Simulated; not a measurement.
# MnSiNi: parallel and opposed starts

A self-consistent run ends on one state, which hangs on the start. Several orders of MnSiNi are therefore started and their energies compared.

Program: an electronic-structure code. Level of theory: PBEsol; plane-wave spin-polarised DFT, collinear, default PAW files, self-consistent single point. Results are calculated unless marked as measured.

## (1) The structure

The structure is orthorhombic, space group Pnma (No. 62). The conventional cell has a = 5.931 Å, b = 3.536 Å, c = 6.849 Å, α = 90.00°, β = 90.00°, γ = 90.00°. Nearest to Mn lie 5 Si at 2.48 to 2.55 Å and 5 Ni at 2.74 Å. Nearest to Si lie 4 Ni at 2.25 to 2.30 Å and 5 Mn at 2.48 to 2.55 Å. Nearest to Ni lie 4 Si at 2.25 to 2.30 Å and 2 Ni at 2.57 Å and 5 Mn at 2.74 Å. Farther neighbours are not listed.

## (2) Order 1, typed as ferro ++++++++

The first start has every moment pointing the same way.

Input file input.yaml:

```yaml
crystal:
  lattice:
    - [5.9313922003, 0.0, 0.0]
    - [0.0, 3.53560096, 0.0]
    - [0.0, 0.0, 6.8490827704]
  atoms:
    - { symbol: Mn, position: [0.47091221, 0.75, 0.32820912], spin: 3.5 }
    - { symbol: Mn, position: [0.02908779, 0.25, 0.82820912], spin: 3.5 }
    - { symbol: Mn, position: [0.97091221, 0.75, 0.17179088], spin: 3.5 }
    - { symbol: Mn, position: [0.52908779, 0.25, 0.67179088], spin: 3.5 }
    - { symbol: Si, position: [0.26262302, 0.25, 0.12875578] }
    - { symbol: Si, position: [0.76262302, 0.25, 0.37124422] }
    - { symbol: Si, position: [0.73737698, 0.75, 0.87124422] }
    - { symbol: Si, position: [0.23737698, 0.75, 0.62875578] }
    - { symbol: Ni, position: [0.64157135, 0.25, 0.06014557], spin: 1.0 }
    - { symbol: Ni, position: [0.14157135, 0.25, 0.43985443], spin: 1.0 }
    - { symbol: Ni, position: [0.85842865, 0.75, 0.56014557], spin: 1.0 }
    - { symbol: Ni, position: [0.35842865, 0.75, 0.93985443], spin: 1.0 }
magnetization:
  spin_polarized: true
kpoints:
  mp_grid: { grid: [6, 10, 6] }
hamiltonian:
  xc: pbesol
scf:
  occupations: { method: fermi_dirac, width: 0.15 }
  lower_state_search: "off"
checkpoint:
  write: ground.run
  compress: false
  write_wavefunctions: false
  write_every: 100000
```

On the command line:

```console
$ dft run input.yaml --threads 8 --pin off --max-ram 16384MiB --backend cpu --events-out ev --progress --plain --runs-dir out
```

Numbers of over 12 decimals in the logs are rounded to 6 here.

What it wrote:

```text
band count auto-derived: 101 (N_el = 148.0; filled up to band 74; 100 by the electrons, moments and atoms)
Engine: dft, aarch64-unknown-linux-gnu
Pseudopotentials: kind: paw
Pseudopotential: Mn, paw, valence charge 15, recommended cutoff 420 eV (normal), Mn.paw
Pseudopotential: Si, paw, valence charge 4, recommended cutoff 420 eV (normal), Si.paw
Pseudopotential: Ni, paw, valence charge 18, recommended cutoff 420 eV (normal), Ni.paw
Functional definition: PBEsol
  exchange = pbesol_x
  correlation = pbesol_c
Crystal: 12 atoms, lattice volume = 143.632 Å³
Basis set: ecut = 420 eV, 2803 PW (Γ)
Bands: 101, of which v1, the nominal top of the filled ones, is band 74 counted from 1 (73 counted from 0)
Symmetry: 8 space group operations
Space group: Pnma (ITA 62), of the structure as read, at distance tolerance 5.2e-5 Å
Magnetic group: BNS 62.441 (UNI 539), of the structure as read, at distance tolerance 5.2e-5 Å
k-points: 96 of 360
Non-local potential: Mn, projectors of the file, l = 0: 3, l = 1: 2, l = 2: 3, l = 3: 1
Non-local potential: Si, projectors of the file, l = 0: 2, l = 1: 2, l = 2: 2
Non-local potential: Ni, projectors of the file, l = 0: 3, l = 1: 2, l = 2: 3, l = 3: 1
PAW form: soft (Blöchl's): semilocal exchange-correlation on the pseudo side does not see the compensation charge
PAW frozen core: Mn, regenerated for the run's functional, and the local potential with it (the file was generated under x = pbe(κ = 0.804, μ = 0.219515), c = pbe(β = 0.066725))
PAW frozen core: Si, regenerated for the run's functional, and the local potential with it (the file was generated under x = pbe(κ = 0.804, μ = 0.219515), c = pbe(β = 0.066725))
PAW frozen core: Ni, regenerated for the run's functional, and the local potential with it (the file was generated under x = pbe(κ = 0.804, μ = 0.219515), c = pbe(β = 0.066725))
PAW one-centre angular grid: Mn, 590 points (default); XC on 64 Gauss nodes
PAW one-centre angular grid: Si, 110 points (default); XC on 64 Gauss nodes
PAW one-centre angular grid: Ni, 590 points (default); XC on 64 Gauss nodes
Initial density: superposition of atomic densities (chi_scale 0.1, normalization cell)
Starting moments: Σ|m| = 18 μB on 8 of 12 sites
Initial wavefunctions: pseudopotential atomic-orbital guess
Functional: x = pbesol(κ = 0.804, μ = 0.123457), c = pbesol(β = 0.046)
SCF iter   1: F=—  HF=-41186.810587 eV  |F-HF|=—  |Δ(HF+E_count)|=         —  Δρ=8.90e-2 (↑6.54e-2 ↓8.90e-2)  dr2=1.38e1  dr2_m=5.36e0  M=11.811 μB ∫|m|=13.243 μB  β_m=0.30  ethr=3.10e-3  ⟨swp⟩=5.4  Hψ=69033  notcnv=0  defer=160
preconditioner: auto → Kerker (q_TF=auto, 2.742 Å⁻¹)  [metal: Δε(μ)=0.009 eV  Ē_g=8.189 eV  σ=0.150 eV  W_gap=0.02  n_scr=42 (ndim 8)  ℏωp=28.4 eV  f_vac=0.000  D(μ)=4.85/eV (n_scr^D=38)]
spin=Collinear: Kerker preconditioning applied to the charge; magnetization (m = ρ↑ − ρ↓) channel mixes plain (no charge-response kernel on spin).
SCF iter   2: F=—  HF=-41187.022880 eV  |F-HF|=—  |Δ(HF+E_count)|=   2.12e-1  Δρ=6.04e-2 (↑6.04e-2 ↓4.33e-2)  dr2=5.08e0  dr2_m=1.77e0  M=11.839 μB ∫|m|=13.389 μB  β_m=0.30  ethr=3.10e-3  ⟨swp⟩=3.1  Hψ=33777  notcnv=0  defer=1419
SCF iter   3: F=—  HF=-41186.962771 eV  |F-HF|=—  |Δ(HF+E_count)|=   6.01e-2  Δρ=4.30e-2 (↑2.87e-2 ↓4.30e-2)  dr2=1.79e0  dr2_m=1.46e0  M=11.544 μB ∫|m|=13.182 μB  β_m=0.30  ethr=3.10e-3  ⟨swp⟩=2.2  Hψ=27214  notcnv=0  defer=1457
SCF iter   4: F=—  HF=-41186.917607 eV  |F-HF|=—  |Δ(HF+E_count)|=   4.52e-2  Δρ=2.60e-2 (↑2.60e-2 ↓2.27e-2)  dr2=2.65e-1  dr2_m=6.94e-1  M=11.429 μB ∫|m|=13.107 μB  β_m=0.30  ethr=1.21e-3  ⟨swp⟩=2.0  Hψ=23550  notcnv=0  defer=1449
SCF iter   5: F=—  HF=-41186.996094 eV  |F-HF|=—  |Δ(HF+E_count)|=   7.85e-2  Δρ=2.01e-2 (↑2.01e-2 ↓1.66e-2)  dr2=7.71e-2  dr2_m=4.27e-1  M=11.310 μB ∫|m|=13.007 μB  β_m=0.30  ethr=1.79e-4  ⟨swp⟩=2.3  Hψ=31590  notcnv=0  defer=1452
SCF iter   6: F=—  HF=-41187.056813 eV  |F-HF|=—  |Δ(HF+E_count)|=   6.07e-2  Δρ=1.50e-2 (↑1.50e-2 ↓1.30e-2)  dr2=1.76e-2  dr2_m=2.54e-1  M=11.236 μB ∫|m|=12.945 μB  β_m=0.30  ethr=5.21e-5  ⟨swp⟩=1.8  Hψ=22272  notcnv=0  defer=1452
SCF iter   7: F=—  HF=-41187.089386 eV  |F-HF|=—  |Δ(HF+E_count)|=   3.26e-2  Δρ=1.12e-2 (↑1.12e-2 ↓1.05e-2)  dr2=1.02e-3  dr2_m=1.55e-1  M=11.175 μB ∫|m|=12.889 μB  β_m=0.30  ethr=1.19e-5  ⟨swp⟩=1.6  Hψ=22705  notcnv=0  defer=1452
SCF iter   8: F=—  HF=-41187.108153 eV  |F-HF|=—  |Δ(HF+E_count)|=   1.88e-2  Δρ=8.70e-3 (↑8.29e-3 ↓8.70e-3)  dr2=6.50e-4  dr2_m=9.49e-2  M=11.125 μB ∫|m|=12.842 μB  β_m=0.30  ethr=6.91e-7  ⟨swp⟩=2.0  Hψ=30039  notcnv=0  defer=1452
Mixer restart at iter 8: flushing history
spin-set hold released at iteration 8 (site moments contracting): the magnetisation degrees of freedom join the quasi-Newton model from the next iteration; the mixer history was flushed
SCF iter   9: F=—  HF=-41187.118653 eV  |F-HF|=—  |Δ(HF+E_count)|=   1.05e-2  Δρ=6.66e-3 (↑6.54e-3 ↓6.66e-3)  dr2=3.87e-5  dr2_m=5.73e-2  M=11.087 μB ∫|m|=12.802 μB  β_m=0.64  ethr=4.39e-7  ⟨swp⟩=2.0  Hψ=29970  notcnv=0  defer=1452
SCF iter  10: F=—  HF=-41187.136408 eV  |F-HF|=—  |Δ(HF+E_count)|=   1.78e-2  Δρ=3.84e-3 (↑2.70e-3 ↓3.84e-3)  dr2=4.86e-2  dr2_m=1.06e-3  M=10.951 μB ∫|m|=12.646 μB  β_m=0.44  ethr=2.62e-8  ⟨swp⟩=3.1  Hψ=44779  notcnv=0  defer=1452
SCF iter  11: F=—  HF=-41187.132791 eV  |F-HF|=—  |Δ(HF+E_count)|=   3.62e-3  Δρ=4.92e-4 (↑4.92e-4 ↓4.63e-4)  dr2=5.51e-4  dr2_m=1.60e-4  M=10.949 μB ∫|m|=12.645 μB  β_m=0.71  ethr=2.62e-8  ⟨swp⟩=3.1  Hψ=40954  notcnv=0  defer=1452
SCF iter  12: F=—  HF=-41187.133027 eV  |F-HF|=—  |Δ(HF+E_count)|=   2.36e-4  Δρ=3.32e-4 (↑3.32e-4 ↓2.86e-4)  dr2=3.38e-4  dr2_m=3.69e-5  M=10.946 μB ∫|m|=12.628 μB  β_m=0.86  ethr=2.62e-8  ⟨swp⟩=2.0  Hψ=30261  notcnv=0  defer=1452
SCF iter  13: F=—  HF=-41187.133063 eV  |F-HF|=—  |Δ(HF+E_count)|=   3.64e-5  Δρ=8.90e-5 (↑6.47e-5 ↓8.90e-5)  dr2=3.22e-5  dr2_m=8.07e-7  M=10.942 μB ∫|m|=12.615 μB  β_m=0.73  ethr=2.62e-8  ⟨swp⟩=2.0  Hψ=29680  notcnv=0  defer=1452
SCF iter  14: F=—  HF=-41187.133061 eV  |F-HF|=—  |Δ(HF+E_count)|=   2.34e-6  Δρ=6.06e-5 (↑6.06e-5 ↓3.98e-5)  dr2=7.75e-6  dr2_m=8.04e-7  M=10.942 μB ∫|m|=12.613 μB  β_m=0.69  ethr=2.18e-8  ⟨swp⟩=2.3  Hψ=27526  notcnv=0  defer=1452
SCF iter  15: F=—  HF=-41187.133060 eV  |F-HF|=—  |Δ(HF+E_count)|=   6.25e-7  Δρ=2.56e-5 (↑2.56e-5 ↓1.90e-5)  dr2=2.01e-6  dr2_m=7.55e-8  M=10.941 μB ∫|m|=12.612 μB  β_m=0.84  ethr=5.23e-9  ⟨swp⟩=2.1  Hψ=24132  notcnv=0  defer=1452
SCF iter  16: F=—  HF=-41187.133060 eV  |F-HF|=—  |Δ(HF+E_count)|=   7.86e-8  Δρ=8.29e-6 (↑2.23e-6 ↓8.29e-6)  dr2=1.67e-7  dr2_m=1.39e-8  M=10.941 μB ∫|m|=12.611 μB  β_m=0.92  ethr=1.36e-9  ⟨swp⟩=1.2  Hψ=18115  notcnv=0  defer=1452
SCF iter  17: F=-41187.133060 eV  HF=-41187.133060 eV  |F-HF|=6.61e-8  |Δ(HF+E_count)|=   3.19e-9  Δρ=4.95e-6 (↑2.21e-6 ↓4.95e-6)  dr2=6.45e-8  dr2_m=2.67e-9  M=10.941 μB ∫|m|=12.611 μB  ethr=6.76e-11  ⟨swp⟩=2.0  Hψ=34360  notcnv=0
SCF 1 converged in 17 iterations: F = -41187.133060 eV  dr2 = 6.45e-8
  greatest PAW one-centre occupation: 1.001 electrons in one spin orbital (limit 2), on the Mn atom at site 3 (counted from 0), in its partial waves of l = 1
SCF converged after 17 iterations
Magnetization: 10.9411 μB (79.4706 up, 68.5294 down)
Absolute magnetization: 12.6140 μB (∫|ρ↑−ρ↓|, with the PAW one-centre terms)
Spin contamination: 0.5573 ħ² per cell (⟨S²⟩ above its minimum at these occupations)
Per-site moments (μB) at R_I (Å): [(2.624162, 1.023469), (2.624162, 1.023469), (2.624162, 1.023469), (2.624162, 1.023469), (-0.074158, 0.927491), (-0.074158, 0.927491), (-0.074158, 0.927491), (-0.074158, 0.927491), (0.181217, 0.927491), (0.181217, 0.927491), (0.181217, 0.927491), (0.181217, 0.927491)]
Free energy (F): -41187.133060 eV
Harris-Foulkes:  -41187.133060 eV  (|F-HF|=6.61e-8)
Internal energy: -41186.681377 eV  (E = F + TS)
E sigma→0 (E₀):  -41186.907219 eV
Entropy (-TS):   -0.451683 eV (-37.640 meV/atom)
Fermi energy:    15.714989 eV
--- Per-component energies (eV) ---
  E_band       = -2086.245372
  E_kinetic    = 2538.483687
  E_local      = -24517.793915  (includes V_loc(G=0)·N_el)
  E_nonlocal   = 3622.762184
  E_hartree    = 10397.746301
  E_xc         = -1019.667101
  E_vxc        = -1220.155160  (∫ρ·V_xc dr)
  E_paw        = -13463.196433  (= ΣΔE_a)
  E_vpaw       = -3305.064410  (= ΣTr[D̂ρ^β])
  E_aug_tail   = 0.001951  (compensation charges beyond the density's cutoff)
  E_ewald      = -18746.612052
  E_core_change = 1.593999  (= ΣΔE_core)
  E_smearing   = -0.451683  (= −TS)
  E_closure    = 0.000000  (closes the sum)
  Σ components = -41187.133060   (vs F -41187.133060, Δ=0.00e0)
```

The job ended after 61 s (8 threads of Arm Neoverse N1, shared host; peak memory 2.1 GiB).

Site moment by atom:

| atom | site moment (μB) |
| --- | --- |
| Mn1 | 2.62 |
| Mn2 | 2.62 |
| Mn3 | 2.62 |
| Mn4 | 2.62 |
| Si5 | -0.07 |
| Si6 | -0.07 |
| Si7 | -0.07 |
| Si8 | -0.07 |
| Ni9 | 0.18 |
| Ni10 | 0.18 |
| Ni11 | 0.18 |
| Ni12 | 0.18 |

The run ends ferromagnetic, with moments up to 2.62 μB.

## (3) Order 2, typed as antiferro +−+−++−−

Opposed moments come next; the k mesh has the same density, so that energies compare.

input.yaml, the sections that differ from step 2:

```yaml
crystal:
  lattice:
    - [5.9313922003, 0.0, 0.0]
    - [0.0, 3.53560096, 0.0]
    - [0.0, 0.0, 6.8490827704]
  atoms:
    - { symbol: Mn, position: [0.47091221, 0.75, 0.32820912], spin: 3.5 }
    - { symbol: Mn, position: [0.02908779, 0.25, 0.82820912], spin: -3.5 }
    - { symbol: Mn, position: [0.97091221, 0.75, 0.17179088], spin: 3.5 }
    - { symbol: Mn, position: [0.52908779, 0.25, 0.67179088], spin: -3.5 }
    - { symbol: Si, position: [0.26262302, 0.25, 0.12875578] }
    - { symbol: Si, position: [0.76262302, 0.25, 0.37124422] }
    - { symbol: Si, position: [0.73737698, 0.75, 0.87124422] }
    - { symbol: Si, position: [0.23737698, 0.75, 0.62875578] }
    - { symbol: Ni, position: [0.64157135, 0.25, 0.06014557], spin: 1.0 }
    - { symbol: Ni, position: [0.14157135, 0.25, 0.43985443], spin: 1.0 }
    - { symbol: Ni, position: [0.85842865, 0.75, 0.56014557], spin: -1.0 }
    - { symbol: Ni, position: [0.35842865, 0.75, 0.93985443], spin: -1.0 }
# magnetization, kpoints, hamiltonian, scf, checkpoint: as in step 2
```

What it wrote:

```text
[...]
Crystal: 12 atoms, lattice volume = 143.632 Å³
Basis set: ecut = 420 eV, 2803 PW (Γ)
Bands: 101, of which v1, the nominal top of the filled ones, is band 74 counted from 1 (73 counted from 0)
Symmetry: 4 space group operations
[...]
k-points: 96 of 360 (time reversal used)
[...]
Starting moments: Σ|m| = 18 μB on 8 of 12 sites
Starting magnetic order: antiferromagnet; an inversion exchanges its spin sublattices: spin-degenerate at every k-point
[...]
SCF iter   1: F=—  HF=-41186.376680 eV  |F-HF|=—  |Δ(HF+E_count)|=         —  Δρ=7.88e-2 (↑7.88e-2 ↓7.88e-2)  dr2=1.61e1  dr2_m=5.08e0  M=0.000 μB ∫|m|=13.326 μB  β_m=0.30  ethr=3.10e-3  ⟨swp⟩=5.0  Hψ=68896  notcnv=0  defer=256
[...]
SCF iter  23: F=-41186.417723 eV  HF=-41186.417723 eV  |F-HF|=1.11e-8  |Δ(HF+E_count)|=   1.58e-8  Δρ=1.86e-6 (↑1.45e-6 ↓1.86e-6)  dr2=1.13e-8  dr2_m=2.62e-10  M=-0.000 μB ∫|m|=11.759 μB  ethr=6.76e-11  ⟨swp⟩=2.1  Hψ=34387  notcnv=0
SCF 1 converged in 23 iterations: F = -41186.417723 eV  dr2 = 1.13e-8
[...]
SCF converged after 23 iterations
Magnetization: -0.0000 μB (74.0000 up, 74.0000 down)
Absolute magnetization: 11.7757 μB (∫|ρ↑−ρ↓|, with the PAW one-centre terms)
[...]
Per-site moments (μB) at R_I (Å): [(2.551419, 1.023469), (-2.551421, 1.023469), (2.551419, 1.023469), (-2.551421, 1.023469), (-0.033739, 0.927491), (-0.033739, 0.927491), (0.033739, 0.927491), (0.033739, 0.927491), (0.083808, 0.927491), (0.083808, 0.927491), (-0.083807, 0.927491), (-0.083807, 0.927491)]
Free energy (F): -41186.417723 eV
[...]
Internal energy: -41185.558242 eV  (E = F + TS)
E sigma→0 (E₀):  -41185.987982 eV
Entropy (-TS):   -0.859481 eV (-71.623 meV/atom)
Fermi energy:    15.688355 eV
[...]
```

Run time: 2.5 min. Hardware: 8 threads; peak memory 2.3 GiB; 19 min of CPU time.

Site moment by atom:

| atom | site moment (μB) |
| --- | --- |
| Mn1 | 2.55 |
| Mn2 | -2.55 |
| Mn3 | 2.55 |
| Mn4 | -2.55 |
| Si5 | -0.03 |
| Si6 | -0.03 |
| Si7 | 0.03 |
| Si8 | 0.03 |
| Ni9 | 0.08 |
| Ni10 | 0.08 |
| Ni11 | -0.08 |
| Ni12 | -0.08 |

The run ends antiferromagnetic, with moments up to 2.55 μB; some typed moments fell under 0.15 μB, 59.6 meV an atom above the first run in free energy.

## (4) Order 3, typed as antiferro q=(1/2,0,1/2) +−+−−++−−+−++−+−

Wavevectors q are in fractions of the reciprocal vectors of the first cell as typed.

This order needs a doubled cell of 24 atoms.

Input file input.yaml:

```yaml
crystal:
  lattice:
    - [11.8627844006, 0.0, 0.0]
    - [0.0, 3.53560096, 0.0]
    - [5.9313922003, 0.0, 6.8490827704]
  atoms:
    - { symbol: Mn, position: [0.071351545, 0.75, 0.32820912], spin: 3.5 }
    - { symbol: Mn, position: [0.571351545, 0.75, 0.32820912], spin: -3.5 }
    - { symbol: Mn, position: [0.600439335, 0.25, 0.82820912], spin: 3.5 }
    - { symbol: Mn, position: [0.100439335, 0.25, 0.82820912], spin: -3.5 }
    - { symbol: Mn, position: [0.399560665, 0.75, 0.17179088], spin: -3.5 }
    - { symbol: Mn, position: [0.899560665, 0.75, 0.17179088], spin: 3.5 }
    - { symbol: Mn, position: [0.928648455, 0.25, 0.67179088], spin: 3.5 }
    - { symbol: Mn, position: [0.428648455, 0.25, 0.67179088], spin: -3.5 }
    - { symbol: Si, position: [0.06693362, 0.25, 0.12875578] }
    - { symbol: Si, position: [0.56693362, 0.25, 0.12875578] }
    - { symbol: Si, position: [0.1956894, 0.25, 0.37124422] }
    - { symbol: Si, position: [0.6956894, 0.25, 0.37124422] }
    - { symbol: Si, position: [0.93306638, 0.75, 0.87124422] }
    - { symbol: Si, position: [0.43306638, 0.75, 0.87124422] }
    - { symbol: Si, position: [0.8043106, 0.75, 0.62875578] }
    - { symbol: Si, position: [0.3043106, 0.75, 0.62875578] }
    - { symbol: Ni, position: [0.29071289, 0.25, 0.06014557], spin: -1.0 }
    - { symbol: Ni, position: [0.79071289, 0.25, 0.06014557], spin: 1.0 }
    - { symbol: Ni, position: [0.85085846, 0.25, 0.43985443], spin: -1.0 }
    - { symbol: Ni, position: [0.35085846, 0.25, 0.43985443], spin: 1.0 }
    - { symbol: Ni, position: [0.14914154, 0.75, 0.56014557], spin: 1.0 }
    - { symbol: Ni, position: [0.64914154, 0.75, 0.56014557], spin: -1.0 }
    - { symbol: Ni, position: [0.70928711, 0.75, 0.93985443], spin: 1.0 }
    - { symbol: Ni, position: [0.20928711, 0.75, 0.93985443], spin: -1.0 }
magnetization:
  spin_polarized: true
kpoints:
  mp_grid: { grid: [3, 10, 6] }
hamiltonian:
  xc: pbesol
scf:
  occupations: { method: fermi_dirac, width: 0.15 }
  lower_state_search: "off"
checkpoint:
  write: ground.run
  compress: false
  write_wavefunctions: false
  write_every: 100000
```

What it wrote:

```text
[...]
Crystal: 24 atoms, lattice volume = 287.265 Å³
Basis set: ecut = 420 eV, 5591 PW (Γ)
Bands: 203, of which v1, the nominal top of the filled ones, is band 148 counted from 1 (147 counted from 0)
Symmetry: 2 space group operations
[...]
k-points: 60 of 180 (time reversal used)
[...]
Starting moments: Σ|m| = 36 μB on 16 of 24 sites
[...]
Free energy (F): -82373.457775 eV
[...]
Internal energy: -82372.131204 eV  (E = F + TS)
E sigma→0 (E₀):  -82372.794490 eV
Entropy (-TS):   -1.326571 eV (-55.274 meV/atom)
Fermi energy:    15.711618 eV
[...]
[key lines of the parts left out:]
SCF converged after 27 iterations
Magnetization: 0.0000 μB (148.0000 up, 148.0000 down)
```

Elapsed: 4.4 min, on 8 threads; peak memory 5.3 GiB; 35 min of CPU time.

Site moment by atom:

| atom | site moment (μB) |
| --- | --- |
| Mn1 | 2.65 |
| Mn2 | -2.65 |
| Mn3 | 2.58 |
| Mn4 | -2.58 |
| Mn5 | -2.43 |
| Mn6 | 2.43 |
| Mn7 | 2.63 |
| Mn8 | -2.63 |
| Si9 | -0.04 |
| Si10 | 0.04 |
| Si11 | -0.01 |
| Si12 | 0.01 |
| Si13 | -0.01 |
| Si14 | 0.01 |
| Si15 | -0.07 |
| Si16 | 0.07 |
| Ni17 | -0.02 |
| Ni18 | 0.02 |
| Ni19 | 0.18 |
| Ni20 | -0.18 |
| Ni21 | -0.01 |
| Ni22 | 0.01 |
| Ni23 | 0.12 |
| Ni24 | -0.12 |

The run ends antiferromagnetic, with moments up to 2.65 μB; some typed moments turned over, 33.7 meV an atom above the first run in free energy.

(Continued in part 2 of 2.)

[Logs and program files are shortened in this print: banners, set-up blocks, solver, clock and traceback lines can be left out without a mark of their own.]

[Logs are printed without paths, hosts, clocks, repeated set-up lines and the standing remarks that a program may print on its own settings, such as how far it seeks lower states.]

[Hosts, paths, dates, database ids (printed as entryN), source tags and the programs' standing remarks are cut or masked in the printed files.]

[Where a cell is said to come from a database of computed structures, the database is the Materials Project.]
